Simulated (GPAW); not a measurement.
# How the form of the self-energy moves the gap of TiO2 (Anatase)

Aim: compare treatments of exchange, screening and correlation for the gap of TiO2 (Anatase).

Program: GPAW 26.7.0. Level of theory: LDA and many-body steps on it, plane waves. Results are calculated unless marked as measured.

**What was measured.**

- Gap 3.2 eV: optical gap from Tauc plot; UV-visible absorption, Tauc plot; powder (multilayered microparticles from annealing Ti3C2Tx MXene in air at 550 C) (“Band Engineering versus Catalysis: Enhancing the Self-Propulsion of Light-Powered MXene-Derived Metal–TiO2 Micromotors To Degrade Polymer Chains”, 2023, pmc:10788834).

- Gap 3.87 eV: direct optical gap from Tauc plot; UV-vis absorption, Tauc plot; film (thin TiO2 layer grown by atomic layer deposition) (“Development of 2-in-1 Sensors for the Safety Assessment of Lithium-Ion Batteries via Early Detection of Vapors Produced by Electrolyte Solvents”, 2023, pmc:10251352).

- Gap 3.98 eV: direct quasiparticle gap around Gamma; experiment quoted from earlier work; bulk crystal (anatase, value from earlier experiment) (quoted in “Giant exciton Mott density in anatase TiO2”, 2020, arxiv:2007.10051).

- Gap 3.17 eV: gap from valence band edge and flat band potential; valence-band XPS and Mott-Schottky plots; film (“Enhancement of Titania Photoanode Performance by Sandwiching Copper between Two Titania Layers”, 2020, pmc:7579609).

- Gap 3.45 eV: optical bandgap, film annealed at 520 °C; spectroscopic ellipsometry; film (polycrystalline sol-gel film on Si(100), annealed 3 h at 520 °C) (“Photocatalytic Performance of Sol-Gel Prepared TiO2 Thin Films Annealed at Various Temperatures”, 2023, pmc:10419699).

This is a selection; 13 further reports are not listed.

This is a report of a sequence of runs, with most program output left out.

## Step 1: Starting point

Symmetry: I4_1/amd, No. 141, tetragonal system. Conventional cell: a = 3.784 Å, b = 3.784 Å, c = 9.515 Å, α = 90.00°, β = 90.00°, γ = 90.00°. Nearest to Ti lie 6 O at 1.93 to 1.98 Å. O has 3 Ti at 1.93 to 1.98 Å nearest. Farther neighbours and most contacts between anions are not listed.

Structure file:

```xyz
6
Lattice="-1.8921 1.8921 4.7573 1.8921 -1.8921 4.7573 1.8921 1.8921 -4.7573" Properties=species:S:1:pos:R:3 pbc="T T T"
Ti    0.0000    0.0000    0.0000
Ti    0.0000    1.8921    2.3786
O     0.0000    0.0000    1.9800
O     0.0000    1.8921    4.3586
O     0.0000    1.8921    0.3987
O     0.0000    0.0000    7.5346
```

The cell and positions come from the Crystallography Open Database and are kept as given unless a step says otherwise.

## Step 2: Empty states on the mesh, 6×6×6 mesh, 91 bands

This step: GPAW 26.7.0; DFT, LDA, plane waves, PAW.

The sums over transitions need many empty states on a uniform mesh; this step solves for them.

run.py

```python
import json
import numpy as np
from gpaw.mpi import world
from gpaw import GPAW

calc = GPAW('gs.gpw').fixed_density(kpts={'size': (6, 6, 6), 'gamma': True},
    nbands=106,
    convergence={'bands': 91},
    txt='nscf.txt')
calc.write('full.gpw', mode='all')
res = {}
kpts = calc.get_ibz_k_points()
res['kpts'] = kpts
res['eigenvalues'] = [calc.get_eigenvalues(kpt=k) for k in range(len(kpts))]
res['n_electrons'] = calc.get_number_of_electrons()

if world.rank == 0:
    with open('result.json', 'w') as f:
        json.dump(res, f, default=lambda x: x.tolist())
```

Launch:

```
$ mpirun -n 4 gpaw python run.py
```

The job ended after 32 s (4 MPI ranks of Intel Xeon Platinum 8488C (Sapphire Rapids), shared host; peak memory 1.2 GiB; 2.1 min of CPU time).

This step gave:

```
gap                                                           : 2.069 eV
k of the valence top                                          : 0.5, 0.5, 0
k of the conduction bottom                                    : 0, 0, 0
least direct gap                                              : 2.388 eV
k points computed                                             : 30
lowest point of the top converged band, above the valence top : 48.74 eV
```

On this mesh the gap is 2.069 eV.

## Step 3: G0W0, Godby-Needs plasmon pole

G0W0 replaces the xc potential by the self-energy, built once from these orbitals. Only a window of levels is corrected, while the sums run over the empty bands that the input names.

This step: G0W0 with a vertex from the rALDA kernel on LDA, plane waves, PAW.

run.py

```python
import json
import numpy as np
from gpaw.mpi import world
from gpaw.response.g0w0 import G0W0

gw = G0W0('full.gpw',
    filename='gw',
    kpts=[0, 14, 26],
    bands=(22, 26),
    ecut=65,
    nbands=81,
    integrate_gamma='WS',
    ppa=True,
    xc='rALDA',
    fxc_mode=None,
    fxc_modes=['GWP', 'GWS', 'GWG'],
    do_GW_too=True)
gw.calculate()
res = {mode: {k: v for k, v in r.items() if k != 'sigma_eskwn'}
       for mode, r in gw.all_results.items()}

if world.rank == 0:
    with open('result.json', 'w') as f:
        json.dump(res, f, default=lambda x: x.tolist())
```

Launch:

```
$ mpirun -n 4 gpaw python run.py
```

The job ended after 14 min (4 MPI ranks; peak memory 4.6 GiB; 57 min of CPU time).

Numbers from this step:

* gap with the vertex in the polarisability: 3.710 eV
* gap with the vertex in the self-energy: 4.328 eV
* gap with the vertex in both: 4.041 eV
* G0W0 gap on the points computed: 4.011 eV
* least direct G0W0 gap on the computed points: 4.331 eV
* Z at the valence top: 0.7580
* Z at the conduction bottom: 0.7769
* starting gap on the mesh: 2.069 eV
* k of the valence top: 0.5, 0.5, 0
* k of the conduction bottom: 0, 0, 0

The gap on the mesh goes from 2.07 eV to 4.01 eV, a correction of +1.94 eV.

## Step 4: G0W0 with rALDA vertex

run.py, as its differences from that of step 3:

```diff
@@ -9,4 +9,4 @@
     bands=(22, 26),
-    ecut=65,
-    nbands=81,
+    ecut=39,
+    nbands=37,
     integrate_gamma='WS',
@@ -14,5 +14,3 @@
     xc='rALDA',
-    fxc_mode=None,
-    fxc_modes=['GWP', 'GWS', 'GWG'],
-    do_GW_too=True)
+    fxc_mode='GWG')
 gw.calculate()
```

Launch:

```
$ mpirun -n 4 gpaw python run.py
```

It took 3.2 min on 4 MPI ranks; peak memory 4.1 GiB; 13 min of CPU time.

Numbers from this step:

| Item | Value |
| --- | --- |
| quasiparticle gap on the points computed | 4.568 eV |
| least direct quasiparticle gap on the computed points | 4.918 eV |
| Z at the valence top | 0.7296 |
| Z at the conduction bottom | 0.7463 |
| starting gap on the mesh | 2.069 eV |
| k of the valence top | 0.5, 0.5, 0 |
| k of the conduction bottom | 0, 0, 0 |

Against G0W0 in GPAW (6×6×6 mesh, 81 bands, screening to 65 eV, Godby-Needs plasmon pole), the gap moves by +0.557 eV.

## Step 5: Side by side

Times are wall times on 4 MPI ranks of Intel Xeon Platinum 8488C (Sapphire Rapids), shared host, good to a factor of about two.

```csv
run,mesh,bands,screening cutoff (eV),DFT gap (eV),gap on the mesh (eV),direct (eV),time
"G0W0, Godby-Needs plasmon pole",6×6×6,81,65,2.069,4.011,4.331,14 min
G0W0 with rALDA vertex,6×6×6,37,39,2.069,4.568,4.918,3.2 min
```

## Step 6: Summary of results

```
G0W0, Godby-Needs plasmon pole : 4.011 eV
G0W0 with rALDA vertex         : 4.568 eV
known limits                   : not at the basis limit
```

In words: G0W0 with rALDA vertex: +0.557 eV against G0W0, Godby-Needs plasmon pole, at other bands or cutoff, so not like for like. With the rALDA kernel as a vertex the gap is 3.71 eV (in the polarisability), 4.33 eV (in the self-energy) and 4.04 eV (in both), against 4.01 eV without. Against experiment, by G0W0, Godby-Needs plasmon pole: the gap of 4.01 eV lies +0.81 eV from the measured 3.2 eV (optical, 2023); the direct gap of 4.33 eV lies +0.46 eV from the measured 3.87 eV (direct, 2023); the direct gap of 4.33 eV lies +0.35 eV from the measured 3.98 eV (electronic, quoted 2020); the gap of 4.01 eV lies +0.84 eV from the measured 3.17 eV (kind not stated, 2020); the gap of 4.01 eV lies +0.56 eV from the measured 3.45 eV (optical, 2023). An exciton line or allowed optical edge lies below the quasiparticle gap by the binding energy; a forbidden edge can push the onset above it. These are gaps on the mesh, at modest bands and cutoff. The calculation has static nuclei and no excitons; a measured gap holds zero-point and thermal motion, which mostly lowers it. Bands and cutoff are finite, so the gap is not at the basis limit. The miss can reach some tenths of an eV and take either sign; the mesh is an error of its own. These stock PAW sets were not made for GW. In the G0W0 runs levels were corrected at 3 k points alone, so a gap called «on the mesh» is the least over those, and an edge elsewhere would be missed. Mesh or cutoff lie under what a gap needs, so these runs test behaviour and cost; their gaps are not to be quoted.

[Paths, hosts, dates, memory and timing lines, banners, echoed tables and standing remarks are left out of the program output.]

[Logs are printed without paths, hosts, clocks, repeated set-up lines and the standing remarks that a program may print on its own settings, such as how far it seeks lower states.]

[Runs of the session that timed out or met a known fault of the program may be left out.]

[Hosts, paths, dates, database ids (printed as entryN), source tags and the programs' standing remarks are cut or masked in the printed files.]
